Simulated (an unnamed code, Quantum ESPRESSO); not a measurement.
**Lattice dynamics of SiC (Moissanite 3C) in two programs**

How does SiC (Moissanite 3C) vibrate, and is this structure a minimum?

Program: Quantum ESPRESSO 7.5. Level of theory: DFT LDA, scalar-relativistic, plane waves, PseudoDojo norm-conserving pseudopotentials. Results are calculated unless marked as measured.

**Measured values to reproduce.**

For SiC, 3C polytype (zincblende) (single crystals from silicon oxide and carbon black reaction at 2800 K, annealed in air), “On melting of silicon carbide under pressure” (2012, arxiv:1210.3244) quotes earlier work: lattice constant a (a of cubic 3C-SiC starting crystals) 4.357 Å [Starting-material characterisation; no method, uncertainty or temperature given].

“Insight into the structural, elastic and electronic properties of a new orthorhombic 6O-SiC polytype” (2020, pmc:7200658) quotes from earlier work for SiC, cubic 3C zincblende (literature value): band gap (indirect gap) 2.4 eV [literature value; measurement temperature and method not stated].

“Infrared properties of SiC particles” (1999, arxiv:astro-ph/9903031) quotes from earlier work for SiC, 3C (beta, cubic zinc blende) (literature average; scatter up to 0.2): ε∞ (high-frequency dielectric constant) 6.49 [average of published experimental values; polytype label garbled in the row, 3C inferred …].

For SiC, zincblende 3C (polycrystalline, some 6H present) (un-implanted polycrystalline wafer, mainly 3C with some 6H), “The effects of helium, strontium, and silver triple ions implanted into SiC” (2023, pmc:10585298) gives, by Raman spectroscopy, 532 nm: Raman mode (TO, upper component of the split transverse peak) about 794.3 cm⁻¹ [polycrystalline mixed 3C/6H wafer; TO peak is split, unlike ideal 3C].

“Optical properties of silicon carbide for astrophysical applications I. New laboratory infrared reflectance spectra and optical constants” (2008, arxiv:0803.1210) reports for SiC, 3C (zinc blende), by FTIR reflectance, classical dispersion analysis (high-purity CVD 3C-SiC wafer, 292 K): infrared mode (TO at Gamma) about 797.5 cm⁻¹ [TO position from reflectance band and dispersion fit; imperfect surface polish].

### Step 1. The starting structure

It takes space group F-43m (No. 216, cubic). The conventional cell has a = 4.358 Å, b = 4.358 Å, c = 4.358 Å, α = 90.00°, β = 90.00°, γ = 90.00°. Si has 4 C at 1.89 Å nearest. Nearest to C lie 4 Si at 1.89 Å. Farther neighbours are not listed.

Coordinates:

```
Si C
1.0
    -2.17900    0.00000    2.17900
     0.00000    2.17900    2.17900
    -2.17900    2.17900    0.00000
Si C
1 1
Direct
  0.00000 0.00000 0.00000
  0.25000 0.25000 0.25000
```

### Step 2. A first look

Before anything dear is run, a loose run with smearing shows whether this is a metal and how far the cell is from rest.

Input file probe.in:

```
 &control
    calculation='scf',
    prefix='x',
    outdir='./tmp',
    pseudo_dir='./pseudo',
    tprnfor=.true.,
    tstress=.true.,
    verbosity='high',
 /
 &system
    ibrav=2,
    celldm(1)=8.23542645,
    nat=2,
    ntyp=2,
    ecutwfc=82.0,
    occupations='smearing',
    smearing='gaussian',
    degauss=0.01,
 /
 &electrons
    conv_thr=1.0d-07,
    mixing_beta=0.7,
    electron_maxstep=100,
 /
ATOMIC_SPECIES
 Si     28.0850  Si.upf
 C      12.0110  C.upf
ATOMIC_POSITIONS crystal
 Si     0.000000000   0.000000000   0.000000000
 C      0.250000000   0.250000000   0.250000000
K_POINTS automatic
 8 8 8 0 0 0
```

The run is started by

```console
$ OMP_NUM_THREADS=1 mpirun -n 8 pw.x -nk 8 -in probe.in > probe.out
```

What it wrote:

```text
[banners, grids, parts of the stress and lines that vanish by symmetry left out]
Program PWSCF v.7.5
     bravais-lattice index     =            2
     lattice parameter (alat)  =       8.2354  a.u.
[...]
kinetic-energy cutoff     =      82.0000  Ry
     charge density cutoff     =     328.0000  Ry
     scf convergence threshold =      1.0E-07
[...]
Exchange-correlation= SLA  PW   NOGX NOGC
                           (   1   4   0   0   0   0   0)
[...]
24 Sym. Ops. (no inversion) found
[...]
(     0          1          0      )
                  (     0          0          1      )
[...]
(  0.0000000  1.0000000  0.0000000 )
                  (  0.0000000  0.0000000  1.0000000 )
[...]
(     1          0         -1      )
                  (     0          0         -1      )
[...]
(  0.0000000  1.0000000  0.0000000 )
[...]
(    -1          0          1      )
                  (    -1          0          0      )
[...]
(  0.0000000  0.0000000  1.0000000 )
                  (  0.0000000 -1.0000000  0.0000000 )
[...]
number of k points=    29  Gaussian smearing, width (Ry)=  0.0100
[...]
End of self-consistent calculation
[...]
the Fermi energy is     9.9920 ev
!    total energy              =     -20.63318243 Ry
[...]
convergence has been achieved in   8 iterations
[...]
atom    1 type  1   force =     0.00000000    0.00000000    0.00000000
     atom    2 type  2   force =     0.00000000   -0.00000000    0.00000000
[...]
Total force =     0.000000     Total SCF correction =     0.000000
[...]
total   stress  (Ry/bohr**3)                   (kbar)     P=      -49.51
[...]
XML data file, charge density, pseudopotentials, collected wavefunctions

   JOB DONE.
```

Elapsed: 3.1 s, on 8 MPI ranks of Intel Xeon at 2.70GHz, shared host; 22 s of CPU time.

Read from the output:

```
volume per atom   : 10.35 Å³
pressure          : -4.951 GPa
gap on the k-mesh : 1.328 eV
```

A gap of 1.3 eV opens on this mesh, so the crystal is taken as an insulator; the start stands at -5.0 GPa.

### Step 3. Relaxing the cell and atoms

Frequencies change by per cents with a per cent of volume, so the structure is first brought to rest at this level of theory.

Input file relax.in:

```
 &control
    calculation='vc-relax',
    prefix='x',
    outdir='./tmp',
    pseudo_dir='./pseudo',
    tprnfor=.true.,
    tstress=.true.,
    forc_conv_thr=2.0d-05,
    etot_conv_thr=1.0d-07,
    nstep=40,
 /
 &system
    ibrav=2,
    celldm(1)=8.23542645,
    nat=2,
    ntyp=2,
    ecutwfc=82.0,
    occupations='fixed',
    nbnd=6,
 /
 &electrons
    conv_thr=1.0d-11,
    mixing_beta=0.7,
    electron_maxstep=100,
 /
 &ions
 /
 &cell
    press_conv_thr=0.2,
 /
ATOMIC_SPECIES
 Si     28.0850  Si.upf
 C      12.0110  C.upf
ATOMIC_POSITIONS crystal
 Si     0.000000000   0.000000000   0.000000000
 C      0.250000000   0.250000000   0.250000000
K_POINTS automatic
 12 12 12 0 0 0
```

The run is started by

```console
$ OMP_NUM_THREADS=1 mpirun -n 8 pw.x -nk 8 -in relax.in > relax.out
```

What it wrote:

```text
[banners, grids, parts of the stress and lines that vanish by symmetry left out]
[banner, memory and clock lines left out]
Program PWSCF v.7.5

[...]
kinetic-energy cutoff     =      82.0000  Ry
     charge density cutoff     =     328.0000  Ry
     scf convergence threshold =      1.0E-11
[...]
energy convergence thresh.=      1.0E-07
     force convergence thresh. =      2.0E-05
     press convergence thresh. =      2.0E-01
     Exchange-correlation= SLA  PW   NOGX NOGC
                           (   1   4   0   0   0   0   0)
[...]
24 Sym. Ops. (no inversion) found
[...]
number of k points=    72
[...]
End of self-consistent calculation
[...]
highest occupied, lowest unoccupied level (ev):     9.2522   10.5812
!    total energy              =     -20.63327135 Ry
[...]
convergence has been achieved in  18 iterations
[...]
atom    1 type  1   force =     0.00000000    0.00000000    0.00000000
     atom    2 type  2   force =     0.00000000    0.00000000    0.00000000
     Total force =     0.000000     Total SCF correction =     0.000000
[...]
total   stress  (Ry/bohr**3)                   (kbar)     P=      -49.65
[...]
number of bfgs steps    =   0
[...]
CELL_PARAMETERS (alat=  8.23542645)
[...]
ATOMIC_POSITIONS (crystal)
Si              -0.0000000000        0.0000000000       -0.0000000000
C                0.2500000000        0.2500000000        0.2500000000
[...]
New effective cutoffs (rho, wfc):  333.32   83.39
[...]
End of self-consistent calculation
[...]
highest occupied, lowest unoccupied level (ev):     9.5730   10.8813
!    total energy              =     -20.63379970 Ry
[...]
convergence has been achieved in  10 iterations
[...]
atom    1 type  1   force =     0.00000000    0.00000000    0.00000000
     atom    2 type  2   force =     0.00000000    0.00000000   -0.00000000
     Total force =     0.000000     Total SCF correction =     0.000000
[...]
total   stress  (Ry/bohr**3)                   (kbar)     P=        6.45
[...]
number of bfgs steps    =   1
[...]
CELL_PARAMETERS (alat=  8.23542645)
[...]
ATOMIC_POSITIONS (crystal)
Si              -0.0000000000        0.0000000000       -0.0000000000
C                0.2500000000        0.2500000000        0.2500000000
[...]
New effective cutoffs (rho, wfc):  332.67   83.23
[...]
End of self-consistent calculation
[...]
highest occupied, lowest unoccupied level (ev):     9.5362   10.8469
!    total energy              =     -20.63380804 Ry
[...]
convergence has been achieved in  12 iterations
[...]
atom    1 type  1   force =     0.00000000   -0.00000000   -0.00000000
     atom    2 type  2   force =    -0.00000000    0.00000000   -0.00000000
     Total force =     0.000000     Total SCF correction =     0.000000
[...]
total   stress  (Ry/bohr**3)                   (kbar)     P=       -0.21
[...]
number of bfgs steps    =   2
[...]
small trust_radius: resetting bfgs history
[...]
CELL_PARAMETERS (alat=  8.23542645)
[...]
ATOMIC_POSITIONS (crystal)
Si              -0.0000000000       -0.0000000000       -0.0000000000
C                0.2500000000        0.2500000000        0.2500000000
[...]
New effective cutoffs (rho, wfc):  332.70   83.24
[...]
End of self-consistent calculation
[...]
highest occupied, lowest unoccupied level (ev):     9.5375   10.8482
!    total energy              =     -20.63380805 Ry
[...]
convergence has been achieved in   7 iterations
[...]
atom    1 type  1   force =     0.00000000   -0.00000000    0.00000000
     atom    2 type  2   force =    -0.00000000    0.00000000   -0.00000000
     Total force =     0.000000     Total SCF correction =     0.000000
[...]
total   stress  (Ry/bohr**3)                   (kbar)     P=        0.03
[...]
bfgs converged in   4 scf cycles and   3 bfgs steps
[...]
End of BFGS Geometry Optimization
     Final enthalpy           =     -20.6338080513 Ry
     File ./tmp/x.bfgs deleted, as requested
[...]
CELL_PARAMETERS (alat=  8.23542645)
[...]
ATOMIC_POSITIONS (crystal)
Si              -0.0000000000       -0.0000000000       -0.0000000000
C                0.2500000000        0.2500000000        0.2500000000
[...]
Final scf calculation at the relaxed structure.
[...]
kinetic-energy cutoff     =      82.0000  Ry
     charge density cutoff     =     328.0000  Ry
     scf convergence threshold =      1.0E-13
[...]
press convergence thresh. =      2.0E-01
     Exchange-correlation= SLA  PW   NOGX NOGC
                           (   1   4   0   0   0   0   0)
[...]
24 Sym. Ops. (no inversion) found
[...]
number of k points=    72
[...]
c_bands:  1 eigenvalues not converged
     c_bands:  1 eigenvalues not converged
     c_bands:  1 eigenvalues not converged
     c_bands:  1 eigenvalues not converged
     c_bands:  1 eigenvalues not converged
     c_bands:  1 eigenvalues not converged
[...]
End of self-consistent calculation
[...]
highest occupied, lowest unoccupied level (ev):     9.5377   10.8482
!    total energy              =     -20.63379392 Ry
[...]
convergence has been achieved in  13 iterations
[...]
atom    1 type  1   force =     0.00000000    0.00000000    0.00000000
     atom    2 type  2   force =    -0.00000000   -0.00000000    0.00000000
     Total force =     0.000000     Total SCF correction =     0.000000
[...]
total   stress  (Ry/bohr**3)                   (kbar)     P=       -0.16
[...]
XML data file, charge density, pseudopotentials, collected wavefunctions
```

Elapsed: 15 s, on 8 MPI ranks; 2 min of CPU time.

Relaxation path:

| step | energy less that of the first step (eV) | largest force (eV/Å) | pressure (GPa) | volume (Å³) |
| --- | --- | --- | --- | --- |
| 1 | 0.0000 | 0.0000 | -4.96 | 20.69 |
| 2 | -0.0072 | 0.0000 | 0.65 | 20.17 |
| 3 | -0.0073 | 0.0000 | -0.02 | 20.23 |
| 4 | -0.0073 | 0.0000 | 0.00 | 20.23 |
| 5 | -0.0071 | 0.0000 | -0.02 | 20.23 |

| conventional cell, symmetrised | before | after | change |
| --- | --- | --- | --- |
| a (Å) | 4.358 | 4.325 | -0.8 % |
| b (Å) | 4.358 | 4.325 | -0.8 % |
| c (Å) | 4.358 | 4.325 | -0.8 % |
| volume (Å³/atom) | 10.35 | 10.11 | -2.2 % |

Final coordinates:

```cif
data_structure
_symmetry_space_group_name_H-M 'P 1'
_symmetry_Int_Tables_number 1
_cell_length_a 3.0584
_cell_length_b 3.0584
_cell_length_c 3.0584
_cell_angle_alpha 60.000
_cell_angle_beta 60.000
_cell_angle_gamma 60.000
_cell_volume 20.23
loop_
_atom_site_label
_atom_site_type_symbol
_atom_site_fract_x
_atom_site_fract_y
_atom_site_fract_z
_atom_site_occupancy
Si1 Si 0.00000 0.00000 0.00000 1
C2 C 0.25000 0.25000 0.25000 1
```

The last row of the table of steps is pw.x's closing run on a basis chosen anew for the final cell, so its energy can jump.

Numbers from this step:

```yaml
volume_per_atom: 10.11 Å³
pressure: -0.016 GPa
gap_on_the_k_mesh: 1.311 eV
```

The volume changes by -2.2 % from the cell with which this run began.

### Step 4. Self-consistent run for the response

The response is built on this ground state, so it is converged far tighter than an energy would need. With a gap, occupations are fixed, which also allows the response to an electric field.

Input file scf.in:

```
 &control
    calculation='scf',
    prefix='x',
    outdir='./tmp',
    pseudo_dir='./pseudo',
    tprnfor=.true.,
    tstress=.true.,
 /
 &system
    ibrav=2,
    celldm(1)=8.17352185,
    nat=2,
    ntyp=2,
    ecutwfc=82.0,
    occupations='fixed',
    nbnd=6,
 /
 &electrons
    conv_thr=1.0d-12,
    mixing_beta=0.7,
    electron_maxstep=100,
 /
ATOMIC_SPECIES
 Si     28.0850  Si.upf
 C      12.0110  C.upf
ATOMIC_POSITIONS crystal
 Si     0.000000000   0.000000000   0.000000000
 C      0.250000000   0.250000000   0.250000000
K_POINTS automatic
 12 12 12 0 0 0
```

The run is started by

```console
$ OMP_NUM_THREADS=1 mpirun -n 8 pw.x -nk 8 -in scf.in > scf.out
```

What it wrote:

```text
[banners, grids, parts of the stress and lines that vanish by symmetry left out]
[banner, memory and clock lines left out]
Program PWSCF v.7.5

[...]
kinetic-energy cutoff     =      82.0000  Ry
     charge density cutoff     =     328.0000  Ry
     scf convergence threshold =      1.0E-12
[...]
Exchange-correlation= SLA  PW   NOGX NOGC
                           (   1   4   0   0   0   0   0)
[...]
24 Sym. Ops. (no inversion) found
[...]
number of k points=    72
[...]
End of self-consistent calculation
[...]
highest occupied, lowest unoccupied level (ev):     9.5377   10.8482
!    total energy              =     -20.63379392 Ry
[...]
convergence has been achieved in  17 iterations
[...]
atom    1 type  1   force =     0.00000000    0.00000000   -0.00000000
     atom    2 type  2   force =    -0.00000000    0.00000000   -0.00000000
     Total force =     0.000000     Total SCF correction =     0.000000
[...]
total   stress  (Ry/bohr**3)                   (kbar)     P=       -0.16
[...]
XML data file, charge density, pseudopotentials, collected wavefunctions
```

Elapsed: 4.9 s, on 8 MPI ranks; 36 s of CPU time.

The cell stands at -0.016 GPa, close enough for phonons.

(Continued in part 2 of 5.)

[Host names and launcher messages were left out of these logs when they were recorded.]

[Logs are printed without paths, hosts, clocks, repeated set-up lines and the standing remarks that a program may print on its own settings, such as how far it seeks lower states.]

[Hosts, paths, dates, database ids (printed as entryN), source tags and the programs' standing remarks are cut or masked in the printed files.]
